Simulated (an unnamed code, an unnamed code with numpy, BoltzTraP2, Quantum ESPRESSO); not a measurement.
# Quantum ESPRESSO and the unnamed code on the carriers of BN, part 2 of 2

How far can the band-edge numbers of BN be trusted? Compute them twice, with different programs.

Quantum ESPRESSO 7.5 and the unnamed code; DFT LDA, scalar-relativistic, plane waves, PseudoDojo norm-conserving pseudopotentials.

So far. Step 8 (Modes, infrared intensities and the static constant …): The highest mode in this list at Γ, 1388.9 cm⁻¹, has its largest share on B (56 % of the kinetic energy). The infrared spectrum is led by the line at 1389 cm⁻¹ (A I+R), followed by 1388 (A I+R) and 766 (A I+R). Step 9 (Bands over the whole zone, the unnamed code): The path shows an indirect gap of 3.25 eV (valence top between M2 and D, conduction bottom at Y2). The least direct gap is 4.45 eV.

## (10) Effective masses, the unnamed code (continued)

Cartesian directions of the cell. Directional masses, by row:

| band | point | branch from the edge | offset from the edge (eV) | m along 100 (m_e) | m along 010 (m_e) | m along 001 (m_e) | m along 110 (m_e) | m along 101 (m_e) | m along 011 (m_e) | m along 111 (m_e) |
| --- | --- | --- | --- | --- | --- | --- | --- | --- | --- | --- |
| conduction | Y_2 | 1 | 0 | 0.273 | 0.659 | 0.737 | 1.39 | 0.399 | 0.695 | 1.07 |
| valence | (-0.63,0.37,0.13) | 1 | 0 | 0.683 | 0.751 | 1.81 | 0.78 | 0.982 | 1.07 | 0.961 |

The refined gap is 3.245 eV, 102 meV under the value on the ground-state mesh, which misses an extremum.

## (11) Transport from the interpolated bands, the unnamed code

This step: DFT LDA, scalar-relativistic, plane waves, PseudoDojo norm-conserving pseudopotentials (unnamed code with numpy post-processing).

Numbers from this step:

- hole density-of-states mass at 300 K: 1.33 m_e, all valleys
- electron density-of-states mass at 300 K: 0.661 m_e, all valleys; rough where light

Mean of the diagonal. Seebeck coefficient, 900 K against n-type doping:

| n-type doping (cm^-3) | Seebeck coefficient, 900 K (μV/K) |
| --- | --- |
| 1.0e17 | -786 |
| 1.0e18 | -588 |
| 3.0e18 | -493 |
| 1.0e19 | -390 |
| 3.0e19 | -298 |
| 1.0e20 | -202 |
| 3.0e20 | - |
| 1.0e21 | - |

Mean of the diagonal. Seebeck coefficient against p-type doping:

| p-type doping (cm^-3) | 600 K (μV/K) | 900 K (μV/K) |
| --- | --- | --- |
| 1.0e17 | 838 | 901 |
| 1.0e18 | 640 | 703 |
| 3.0e18 | 545 | 608 |
| 1.0e19 | 442 | 505 |
| 3.0e19 | 349 | 411 |
| 1.0e20 | 250 | 310 |
| 3.0e20 | - | 224 |
| 1.0e21 | - | 145 |

Settings: bands on 8×8×8 points, 833 star functions (5 a point), sums on 50×50×33; no shift of the gap.

The thermal density-of-states mass of electrons, 0.66 mₑ, agrees with 0.71 mₑ from the curvature and the valley count.

## (12) Deformation potentials, the unnamed code

Numbers from this step:

```yaml
modulus_for_uniform_scaling_voigt: 255.7 GPa
conduction_volume_potential: 3.402 eV, from the electrostatic potential at the nuclei
valence_volume_potential: 3.35 eV, from the electrostatic potential at the nuclei
longitudinal_constants: 922.3, 919.1, 31.4 GPa, along x, y and z of the run's Cartesian frame, ions relaxed
effective_acoustic_potentials: 4.19, 4.94 eV, electrons and holes, as the scattering model takes them: the volume part, with a shear part where a uniaxial potential or b and d were obtained; below cubic symmetry the r.m.s. over the strain directions that were run, each counted once
volume_deformation_potential_of_the_gap: 0.052 eV, dE_gap/dlnV
```

Central differences at +-0.005; hydro per unit volume strain; mean over a degenerate set; potential at the nuclei: smooth potential under a Gaussian of 0.2 Å, mean over atoms; neither reference gives absolute potentials. Deformation, by row:

| strain | band | point | kx (Å⁻¹) | ky (Å⁻¹) | kz (Å⁻¹) | dE/d(strain), from the electrostatic potential at the nuclei (eV) | the same from the deepest semicore band (eV) | lowest branch less the mean (eV) | highest branch less the mean (eV) |
| --- | --- | --- | --- | --- | --- | --- | --- | --- | --- |
| hydro | conduction | Y_2 | -1.262 | 0.731 | -0.966 | 3.402 | - | - | - |
| hydro | valence | (-0.63,0.37,0.13) | -0.923 | 1.316 | 0.001 | 3.35 | - | - | - |
| xx | conduction | Y_2 | -1.262 | 0.731 | -0.966 | 0.039 | - | - | - |
| xx | valence | (-0.63,0.37,0.13) | -0.923 | 1.316 | 0.001 | 5.614 | - | - | - |
| yy | conduction | Y_2 | -1.262 | 0.731 | -0.966 | 5.777 | - | - | - |
| yy | valence | (-0.63,0.37,0.13) | -0.923 | 1.316 | 0.001 | 6.205 | - | - | - |
| zz | conduction | Y_2 | -1.262 | 0.731 | -0.966 | 4.4 | - | - | - |
| zz | valence | (-0.63,0.37,0.13) | -0.923 | 1.316 | 0.001 | -1.771 | - | - | - |

One per cent more volume, by uniform scaling, moves the gap of 3.25 eV by +1 meV.

## (13) Zone-centre phonons and dielectric response, the unnamed code

Phonons follow from the second derivative of the energy, found here by linear response.

This step: DFT LDA, scalar-relativistic, plane waves, PseudoDojo norm-conserving pseudopotentials (unnamed code).

The input, input.yaml:

```yaml
crystal:
  lattice:
    - [2.4873214636, -0.0023825532, 0.0020700778]
    - [-1.23846411, 2.1570769714, -0.0019007142]
    - [-0.6220021541, -1.0790088775, 3.2474071092]
  atoms:
    - { symbol: B, position: [0.002546216, 0.002246162, -0.006595019] }
    - { symbol: "N", position: [0.336111181, 0.668676235, 0.993400019] }
kpoints:
  mp_grid: { grid: [10, 10, 10] }
hamiltonian:
  xc: lda
  pseudopotentials: { kind: nc, accuracy: standard }
scf:
  occupations: { method: fixed }
output:
  eigenvalues: true
basis:
  ecutwfc: 1142.88
phonons:
  method: dfpt
  dielectric: true
  rigid_motions: translations
```

Run with:

```bash
$ dft run input.yaml --threads 4 --pin off --max-ram 9216MiB --backend cpu --events-out ev --progress --plain --runs-dir out
```

It took 49 s on 4 threads of Arm Neoverse V2, shared host; peak memory 1 GiB.

This step gave:

* VBM k: 0.4, 0.4, 0.1
* CBM k: -0.5, -0.5, -0.5
* Γ frequencies: 0, 0, 0, 766.1, 1388, 1389 cm⁻¹ (negative: imaginary), no LO-TO term
* point group: m

ε∞:

```
 4.89 -0.01  0.00
-0.01  4.88  0.00
 0.00  0.00  2.76
```

ε₀ (ions relaxed, fixed cell):

```
 6.62 -0.01  0.00
-0.01  6.61  0.00
 0.00  0.00  3.20
```

Born charge (rows field, columns displacement) (e), principal values of the symmetric part by kind of site:

| atom | atoms with these values | low | middle | high | mean |
| --- | --- | --- | --- | --- | --- |
| B1 | 1 | 0.75 | 2.68 | 2.69 | 2.04 |
| N2 | 1 | -2.69 | -2.68 | -0.75 | -2.04 |

In full for N2:

```
-2.68  0.00  0.00
 0.00 -2.69  0.00
 0.00  0.00 -0.75
```

The ions raise the dielectric constant from 4.18 to 5.48, as means over the axes. At Γ itself the modes leave out the LO-TO term; with it the longitudinal polar modes lie above their transverse partners.

## (14) Summary of results

```json
{"gap": "3.25 (Quantum ESPRESSO), 3.25 (unnamed code) eV", "electron conductivity mass": "0.46 (Quantum ESPRESSO), 0.459 (unnamed code) mₑ", "ε∞": "4.18 (Quantum ESPRESSO), 4.18 (unnamed code)", "static dielectric constant": "5.48 (Quantum ESPRESSO), 5.48 (unnamed code)"}
```

What this shows: The gaps differ by 0 meV. Among the quantities of the table that exceed 0.2 in their units, and the masses, the largest relative difference is in the electron conductivity mass (0.2 %), and the median over these 4 is 0.0 %. Both programs use PseudoDojo norm-conserving potentials at the same cutoff, so what differs comes mostly from numerical settings: meshes, grids and thresholds, and the steps for the masses, which are longer in Quantum ESPRESSO away from Γ. Potentials of a single edge depend on each program's reference level, so only differences of edges are ranked here. The runs shown took, of CPU time, 3.8 min in the unnamed code, on shared hosts. The structure was relaxed in Quantum ESPRESSO beforehand. The strained runs behind the potentials are not shown. Semilocal functionals usually give gaps that are too small, and light masses that are too light along with them.

[Launcher and loader lines and one remark on files are left out of these logs.]

[Logs are printed without paths, hosts, clocks, repeated set-up lines and the standing remarks that a program may print on its own settings, such as how far it seeks lower states.]

[Hosts, paths, dates, database ids (printed as entryN), source tags and the programs' standing remarks are cut or masked in the printed files.]
